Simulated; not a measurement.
## CaFe2As2: which magnetic order is lowest

Aim: find out whether CaFe2As2 carries moments, and which collinear order costs least.

Method: PBE; plane-wave spin-polarised DFT, collinear, default PAW files, self-consistent single point.

**What experiment says.**

“Low energy spin dynamics in the antiferromagnetic phase of CaFe2As2” (2009, arxiv:0902.4492) quotes from earlier work for CaFe2As2, orthorhombic, antiferromagnetic (earlier neutron work quoted by the paper): moment (ordered moment per Fe) about 0.8 μB [Literature neutron value, given elsewhere in the paper as roughly 0.8; measured on …].

In doubt: warnings of the run leave room for a lower electronic state (step 4), so energies may not be the lowest and differences between runs may mislead.

### 1. The starting structure

The structure is orthorhombic, space group Fmmm (No. 69). Conventional cell: a = 5.488 Å, b = 5.495 Å, c = 11.802 Å, α = 90.00°, β = 90.00°, γ = 90.00°. Nearest to Ca lie 8 As at 3.11 Å. Nearest to Fe lie 4 As at 2.45 Å. Nearest to As lie 4 Fe at 2.45 Å and 1 As at 2.92 Å and 4 Ca at 3.11 Å. Farther neighbours are not listed.

### 2. Start 1: ferro ++

The first start has every moment pointing the same way.

The input, input.yaml:

```yaml
crystal:
  lattice:
    - [0.0, 2.7476037344, 5.9011939204]
    - [2.7440008356, 0.0, 5.9011939204]
    - [2.7440008356, 2.7476037344, 0.0]
  atoms:
    - { symbol: Ca, position: [0.5, 0.5, 0.5] }
    - { symbol: Fe, position: [0.25, 0.25, 0.25], spin: 2.8 }
    - { symbol: Fe, position: [0.75, 0.75, 0.75], spin: 2.8 }
    - { symbol: As, position: [0.8762355, 0.8762355, 0.1237645] }
    - { symbol: As, position: [0.1237645, 0.1237645, 0.8762355] }
magnetization:
  spin_polarized: true
kpoints:
  mp_grid: { grid: [10, 10, 10] }
hamiltonian:
  xc: pbe
scf:
  occupations: { method: fermi_dirac, width: 0.1 }
checkpoint:
  write: ground.run
  compress: false
  write_wavefunctions: false
  write_every: 100000
```

Launch:

```console
> dft run input.yaml --threads 4 --pin off --max-ram 8192MiB --backend cpu --events-out ev --progress --plain --runs-dir out
```

Numbers of over 12 decimals in the logs are rounded to 6 here.

What it wrote:

```text
Engine: dft, aarch64-unknown-linux-gnu
Pseudopotentials: kind: paw
Pseudopotential: Ca, paw, valence charge 10, recommended cutoff 420 eV (normal), Ca.paw
Pseudopotential: Fe, paw, valence charge 16, recommended cutoff 420 eV (normal), Fe.paw
Pseudopotential: As, paw, valence charge 15, recommended cutoff 420 eV (normal), As.paw
Functional definition: PBE
  parameter kappa = 0.804
  parameter beta = 0.066725
  exchange = pbe_x(kappa = kappa, mu = beta*pi^2/3)
  correlation = pbe_c(beta = beta)
Crystal: 5 atoms, lattice volume = 88.983 Å³
Basis set: ecut = 420 eV, 1759 PW (Γ)
Bands: 47, of which v1, the nominal top of the filled ones, is band 36 counted from 1 (35 counted from 0)
Symmetry: 8 space group operations
Space group: Fmmm (ITA 69), of the structure as read, at distance tolerance 4.5e-5 Å
Magnetic group: BNS 69.521 (UNI 619), of the structure as read, at distance tolerance 4.5e-5 Å
k-points: 171 of 1000
Non-local potential: Ca, projectors of the file, l = 0: 3, l = 1: 2, l = 2: 2
Non-local potential: Fe, projectors of the file, l = 0: 3, l = 1: 2, l = 2: 3, l = 3: 1
Non-local potential: As, projectors of the file, l = 0: 2, l = 1: 2, l = 2: 3, l = 3: 1
PAW form: soft (Blöchl's): semilocal exchange-correlation on the pseudo side does not see the compensation charge
PAW one-centre angular grid: Ca, 110 points (default); XC on 64 Gauss nodes
PAW one-centre angular grid: Fe, 590 points (default); XC on 64 Gauss nodes
PAW one-centre angular grid: As, 590 points (default); XC on 64 Gauss nodes
Initial density: superposition of atomic densities (chi_scale 0.1, normalization cell, long waves kept (reshape's long-wave potential 0.02 eV rms))
Starting moments: Σ|m| = 5.6 μB on 2 of 5 sites
Initial wavefunctions: pseudopotential atomic-orbital guess
Functional: x = pbe(κ = 0.804, μ = 0.219515), c = pbe(β = 0.066725)
SCF iter   1: F=—  HF=-20491.835408 eV  |F-HF|=—  |Δ(HF+E_count)|=         —  Δρ=3.06e-2 (↑2.64e-2 ↓3.06e-2)  dr2=4.21e0  dr2_m=1.20e-1  M=5.377 μB ∫|m|=5.681 μB  β_m=0.30  ethr=3.10e-3  ⟨swp⟩=7.8  Hψ=67658  notcnv=0  defer=7
Mixer restart at iter 1: flushing history
preconditioner: auto → Kerker (q_TF=auto, 2.634 Å⁻¹)  [metal: Δε(μ)=0.001 eV  Ē_g=6.310 eV  σ=0.100 eV  W_gap=0.00  n_scr=32 (ndim 8)  ℏωp=20.8 eV  f_vac=0.000  D(μ)=3.85/eV (n_scr^D=32)]
spin=Collinear: Kerker preconditioning applied to the charge; magnetization (m = ρ↑ − ρ↓) channel mixes plain (no charge-response kernel on spin).
SCF iter   2: F=—  HF=-20491.684430 eV  |F-HF|=—  |Δ(HF+E_count)|=   1.51e-1  Δρ=1.94e-2 (↑1.78e-2 ↓1.94e-2)  dr2=1.76e0  dr2_m=3.57e-2  M=5.219 μB ∫|m|=5.531 μB  β_m=0.52  ethr=3.10e-3  ⟨swp⟩=2.5  Hψ=21850  notcnv=0  defer=147
SCF iter   3: F=—  HF=-20492.416088 eV  |F-HF|=—  |Δ(HF+E_count)|=   7.32e-1  Δρ=1.17e-2 (↑1.06e-2 ↓1.17e-2)  dr2=3.63e-1  dr2_m=5.49e-2  M=4.896 μB ∫|m|=5.249 μB  β_m=0.69  ethr=2.44e-3  ⟨swp⟩=3.1  Hψ=28032  notcnv=0  defer=149
SCF iter   4: F=—  HF=-20492.475831 eV  |F-HF|=—  |Δ(HF+E_count)|=   5.97e-2  Δρ=1.10e-2 (↑4.17e-3 ↓1.10e-2)  dr2=3.62e-1  dr2_m=1.21e-2  M=4.758 μB ∫|m|=5.125 μB  β_m=0.74  ethr=5.05e-4  ⟨swp⟩=2.4  Hψ=27275  notcnv=0  defer=459
SCF iter   5: F=—  HF=-20492.388966 eV  |F-HF|=—  |Δ(HF+E_count)|=   8.69e-2  Δρ=9.02e-3 (↑5.15e-3 ↓9.02e-3)  dr2=1.50e-1  dr2_m=4.97e-3  M=4.735 μB ∫|m|=5.108 μB  β_m=0.61  ethr=5.02e-4  ⟨swp⟩=3.0  Hψ=25397  notcnv=0  defer=459
SCF iter   6: F=—  HF=-20492.435094 eV  |F-HF|=—  |Δ(HF+E_count)|=   4.61e-2  Δρ=4.73e-3 (↑1.51e-3 ↓4.73e-3)  dr2=2.59e-2  dr2_m=3.47e-3  M=4.799 μB ∫|m|=5.167 μB  β_m=0.81  ethr=2.08e-4  ⟨swp⟩=2.0  Hψ=24208  notcnv=0  defer=475
SCF iter   7: F=—  HF=-20492.446585 eV  |F-HF|=—  |Δ(HF+E_count)|=   1.15e-2  Δρ=1.11e-3 (↑1.11e-3 ↓6.66e-4)  dr2=3.85e-3  dr2_m=6.93e-5  M=4.862 μB ∫|m|=5.233 μB  β_m=0.72  ethr=3.59e-5  ⟨swp⟩=2.5  Hψ=31021  notcnv=0  defer=475
SCF iter   8: F=—  HF=-20492.445655 eV  |F-HF|=—  |Δ(HF+E_count)|=   9.30e-4  Δρ=5.90e-4 (↑5.90e-4 ↓5.64e-4)  dr2=1.34e-3  dr2_m=3.08e-6  M=4.872 μB ∫|m|=5.245 μB  β_m=0.83  ethr=5.34e-6  ⟨swp⟩=2.0  Hψ=19694  notcnv=0  defer=475
SCF iter   9: F=—  HF=-20492.445525 eV  |F-HF|=—  |Δ(HF+E_count)|=   1.29e-4  Δρ=1.03e-4 (↑9.01e-5 ↓1.03e-4)  dr2=1.07e-5  dr2_m=5.78e-6  M=4.879 μB ∫|m|=5.253 μB  β_m=0.91  ethr=1.86e-6  ⟨swp⟩=2.0  Hψ=18425  notcnv=0  defer=473
SCF iter  10: F=—  HF=-20492.445529 eV  |F-HF|=—  |Δ(HF+E_count)|=   3.66e-6  Δρ=3.75e-5 (↑2.16e-5 ↓3.75e-5)  dr2=1.48e-6  dr2_m=5.41e-7  M=4.880 μB ∫|m|=5.255 μB  β_m=0.96  ethr=1.49e-8  ⟨swp⟩=2.0  Hψ=24720  notcnv=0  defer=473
SCF iter  11: F=—  HF=-20492.445530 eV  |F-HF|=—  |Δ(HF+E_count)|=   5.57e-7  Δρ=1.35e-5 (↑6.72e-6 ↓1.35e-5)  dr2=3.12e-7  dr2_m=5.50e-8  M=4.880 μB ∫|m|=5.254 μB  β_m=0.98  ethr=2.05e-9  ⟨swp⟩=2.0  Hψ=23435  notcnv=0  defer=473
SCF iter  12: F=—  HF=-20492.445530 eV  |F-HF|=—  |Δ(HF+E_count)|=   5.54e-8  Δρ=1.17e-5 (↑5.97e-6 ↓1.17e-5)  dr2=2.94e-7  dr2_m=8.07e-9  M=4.880 μB ∫|m|=5.254 μB  β_m=0.96  ethr=4.33e-10  ⟨swp⟩=2.3  Hψ=22347  notcnv=0  defer=473
SCF iter  13: F=—  HF=-20492.445530 eV  |F-HF|=—  |Δ(HF+E_count)|=   1.83e-8  Δρ=1.36e-6 (↑1.36e-6 ↓1.08e-6)  dr2=3.08e-9  dr2_m=7.84e-10  M=4.880 μB ∫|m|=5.254 μB  β_m=0.98  ethr=4.09e-10  ⟨swp⟩=2.0  Hψ=18799  notcnv=0  defer=473
SCF iter  14: F=-20492.445530 eV  HF=-20492.445530 eV  |F-HF|=9.75e-10  |Δ(HF+E_count)|=  5.09e-10  Δρ=5.40e-7 (↑5.32e-7 ↓5.40e-7)  dr2=1.09e-9  dr2_m=3.57e-12  M=4.880 μB ∫|m|=5.254 μB  ethr=4.28e-12  ⟨swp⟩=1.0  Hψ=39197  notcnv=0
SCF 1 converged in 14 iterations: F = -20492.445530 eV  dr2 = 1.09e-9
  greatest PAW one-centre occupation: 1.003 electrons in one spin orbital (limit 2), on the Fe atom at site 2 (counted from 0), in its partial waves of l = 1
SCF converged after 14 iterations
Magnetization: 4.8803 μB (38.4402 up, 33.5598 down)
Absolute magnetization: 5.2592 μB (∫|ρ↑−ρ↓|, with the PAW one-centre terms)
Spin contamination: 0.1797 ħ² per cell (⟨S²⟩ above its minimum at these occupations)
Per-site moments (μB) at R_I (Å): [(0.041177, 1.282287), (2.367807, 1.009527), (2.367807, 1.009527), (-0.023885, 1.009527), (-0.023885, 1.009527)]
Free energy (F): -20492.445530 eV
Harris-Foulkes:  -20492.445530 eV  (|F-HF|=9.75e-10)
Internal energy: -20492.316535 eV  (E = F + TS)
E sigma→0 (E₀):  -20492.381032 eV
Entropy (-TS):   -0.128995 eV (-25.799 meV/atom)
Fermi energy:    12.649863 eV
--- Per-component energies (eV) ---
  E_band       = -1110.270186
  E_kinetic    = 1185.057745
  E_local      = -10047.171529  (includes V_loc(G=0)·N_el)
  E_nonlocal   = -832.306065
  E_hartree    = 4711.748252
  E_xc         = -531.227723
  E_vxc        = -633.155211  (∫ρ·V_xc dr)
  E_paw        = -7266.429685  (= ΣΔE_a)
  E_vpaw       = -206.191019  (= ΣTr[D̂ρ^β])
  E_aug_tail   = 0.001749  (compensation charges beyond the density's cutoff)
  E_ewald      = -7711.989280
  E_smearing   = -0.128995  (= −TS)
  E_closure    = -0.000000  (closes the sum)
  Σ components = -20492.445530   (vs F -20492.445530, Δ=0.00e0)
```

The job ended after 24 s (4 threads of Arm Neoverse V2, shared host; peak memory 1.1 GiB).

Site moment by atom:

```csv
atom,site moment (μB)
Ca1,0.04
Fe2,2.37
Fe3,2.37
As4,-0.02
As5,-0.02
```

The run ends ferromagnetic, with moments up to 2.37 μB.

### 3. Order 2, typed as antiferro +−

Opposed moments come next; the k mesh has the same density, so that energies compare.

Edit input.yaml of step 2 so:

```diff
@@ -8,3 +8,3 @@
     - { symbol: Fe, position: [0.25, 0.25, 0.25], spin: 2.8 }
-    - { symbol: Fe, position: [0.75, 0.75, 0.75], spin: 2.8 }
+    - { symbol: Fe, position: [0.75, 0.75, 0.75], spin: -2.8 }
     - { symbol: As, position: [0.8762355, 0.8762355, 0.1237645] }
```

What it wrote:

```text
[...]
Crystal: 5 atoms, lattice volume = 88.983 Å³
Basis set: ecut = 420 eV, 1759 PW (Γ)
Bands: 47, of which v1, the nominal top of the filled ones, is band 36 counted from 1 (35 counted from 0)
Symmetry: 4 space group operations
[...]
k-points: 171 of 1000 (time reversal used)
[...]
Starting moments: Σ|m| = 5.6 μB on 2 of 5 sites
Starting magnetic order: antiferromagnet; an inversion exchanges its spin sublattices: spin-degenerate at every k-point
[...]
SCF iter   1: F=—  HF=-20491.554532 eV  |F-HF|=—  |Δ(HF+E_count)|=         —  Δρ=2.62e-2 (↑2.62e-2 ↓2.62e-2)  dr2=3.78e0  dr2_m=4.93e-2  M=0.000 μB ∫|m|=5.174 μB  β_m=0.30  ethr=3.10e-3  ⟨swp⟩=7.3  Hψ=67223  notcnv=0  defer=111
[...]
SCF iter  15: F=-20492.374788 eV  HF=-20492.374788 eV  |F-HF|=1.80e-8  |Δ(HF+E_count)|=  2.98e-10  Δρ=2.98e-6 (↑1.92e-6 ↓2.98e-6)  dr2=1.90e-8  dr2_m=1.81e-9  M=0.000 μB ∫|m|=4.491 μB  ethr=3.84e-11  ⟨swp⟩=1.0  Hψ=46186  notcnv=0
SCF 1 converged in 15 iterations: F = -20492.374788 eV  dr2 = 1.90e-8
[...]
SCF converged after 15 iterations
Magnetization: 0.0000 μB (36.0000 up, 36.0000 down)
Absolute magnetization: 4.4959 μB (∫|ρ↑−ρ↓|, with the PAW one-centre terms)
[...]
Per-site moments (μB) at R_I (Å): [(4.939554259249742e-7, 1.282287), (2.021430, 1.009527), (-2.021418, 1.009527), (-3.5463580554389545e-7, 1.009527), (-3.546358052978115e-7, 1.009527)]
Free energy (F): -20492.374788 eV
[...]
Internal energy: -20492.179537 eV  (E = F + TS)
E sigma→0 (E₀):  -20492.277162 eV
Entropy (-TS):   -0.195251 eV (-39.050 meV/atom)
Fermi energy:    12.731541 eV
[...]
```

Elapsed: 52 s, on 4 threads; peak memory 1.1 GiB; 3.4 min of CPU time.

Site moment by atom:

```csv
atom,site moment (μB)
Ca1,0.00
Fe2,2.02
Fe3,-2.02
As4,0.00
As5,0.00
```

The run ends antiferromagnetic, with moments up to 2.02 μB, 14.1 meV an atom above the first run in free energy.

### 4. Start 3: antiferro q=(1/2,1/2,0) +−+−

Wavevectors q are in fractions of the reciprocal vectors of the first cell as typed.

This order needs a doubled cell of 10 atoms.

input.yaml, the sections that differ from step 3:

```yaml
crystal:
  lattice:
    - [0.0, 5.4952074688, 11.8023878408]
    - [2.7440008356, 2.7476037344, 11.8023878408]
    - [2.7440008356, 2.7476037344, 0.0]
  atoms:
    - { symbol: Ca, position: [0.0, 0.5, 0.5] }
    - { symbol: Ca, position: [0.5, 0.5, 0.5] }
    - { symbol: Fe, position: [0.0, 0.25, 0.25], spin: 2.8 }
    - { symbol: Fe, position: [0.5, 0.25, 0.25], spin: -2.8 }
    - { symbol: Fe, position: [0.0, 0.75, 0.75], spin: 2.8 }
    - { symbol: Fe, position: [0.5, 0.75, 0.75], spin: -2.8 }
    - { symbol: As, position: [0.0, 0.8762355, 0.1237645] }
    - { symbol: As, position: [0.5, 0.8762355, 0.1237645] }
    - { symbol: As, position: [0.0, 0.1237645, 0.8762355] }
    - { symbol: As, position: [0.5, 0.1237645, 0.8762355] }
kpoints:
  mp_grid: { grid: [5, 10, 10] }
# magnetization, hamiltonian, scf, checkpoint: as in step 3
```

What it wrote:

```text
[...]
Crystal: 10 atoms, lattice volume = 177.966 Å³
Basis set: ecut = 420 eV, 3519 PW (Γ)
Bands: 94, of which v1, the nominal top of the filled ones, is band 72 counted from 1 (71 counted from 0)
Symmetry: 8 space group operations
[...]
k-points: 93 of 500
[...]
Starting moments: Σ|m| = 11.2 μB on 4 of 10 sites
[...]
Free energy (F): -40984.708821 eV
[...]
Internal energy: -40984.301547 eV  (E = F + TS)
E sigma→0 (E₀):  -40984.505184 eV
Entropy (-TS):   -0.407275 eV (-40.727 meV/atom)
Fermi energy:    12.670730 eV
[...]
[key lines of the parts left out:]
SCF converged after 13 iterations
Magnetization: 0.0000 μB (72.0000 up, 72.0000 down)
```

The job ended after 44 s (4 threads; peak memory 2.1 GiB).

Site moment by atom:

```csv
atom,site moment (μB)
Ca1,0.00
Ca2,0.00
Fe3,2.03
Fe4,-2.03
Fe5,2.03
Fe6,-2.03
As7,0.00
As8,0.00
As9,0.00
As10,0.00
```

The run ends antiferromagnetic, with moments up to 2.03 μB, 18.2 meV an atom above the first run in free energy.

### 5. Start 4: antiferro q=(1/2,0,1/2) +−+−

The density is converged from the given moments; the state reached depends on that start.

The cell is doubled to 10 atoms to hold this order.

This run holds the same structure in another cell (b 12.425 → 6.508 Å, c 3.883 → 8.518 Å, α 71.8 → 40.2°, β 72.6 → 25.8°, γ 17.4 → 34.7°).

input.yaml, the sections that differ from step 4:

```yaml
crystal:
  lattice:
    - [0.0, 5.4952074688, 11.8023878408]
    - [2.7440008356, 0.0, 5.9011939204]
    - [2.7440008356, 5.4952074688, 5.9011939204]
  atoms:
    - { symbol: Ca, position: [0.0, 0.5, 0.5] }
    - { symbol: Ca, position: [0.5, 0.5, 0.5] }
    - { symbol: Fe, position: [0.0, 0.25, 0.25], spin: 2.8 }
    - { symbol: Fe, position: [0.5, 0.25, 0.25], spin: -2.8 }
    - { symbol: Fe, position: [0.0, 0.75, 0.75], spin: 2.8 }
    - { symbol: Fe, position: [0.5, 0.75, 0.75], spin: -2.8 }
    - { symbol: As, position: [0.3762355, 0.8762355, 0.1237645] }
    - { symbol: As, position: [0.8762355, 0.8762355, 0.1237645] }
    - { symbol: As, position: [0.6237645, 0.1237645, 0.8762355] }
    - { symbol: As, position: [0.1237645, 0.1237645, 0.8762355] }
# magnetization, kpoints, hamiltonian, scf, checkpoint: as in step 4
```

What it wrote:

```text
[...]
Free energy (F): -40985.213598 eV
[...]
Internal energy: -40985.042435 eV  (E = F + TS)
E sigma→0 (E₀):  -40985.128017 eV
Entropy (-TS):   -0.171163 eV (-17.116 meV/atom)
Fermi energy:    12.653879 eV
[...]
[key lines of the parts left out:]
SCF converged after 14 iterations
Magnetization: 0.0000 μB (72.0000 up, 72.0000 down)
```

Run time: 41 s. Hardware: 4 threads; peak memory 2 GiB.

The run ends antiferromagnetic, with moments up to 2.22 μB, 32.3 meV an atom below the first run in free energy.

(Part 1 of 2 ends here.)

[Logs and program files are shortened in this print: banners, set-up blocks, solver, clock and traceback lines can be left out without a mark of their own.]

[Logs are printed without paths, hosts, clocks, repeated set-up lines and the standing remarks that a program may print on its own settings, such as how far it seeks lower states.]

[Hosts, paths, dates, database ids (printed as entryN), source tags and the programs' standing remarks are cut or masked in the printed files.]

[Where a cell is said to come from a database of computed structures, the database is the Materials Project.]
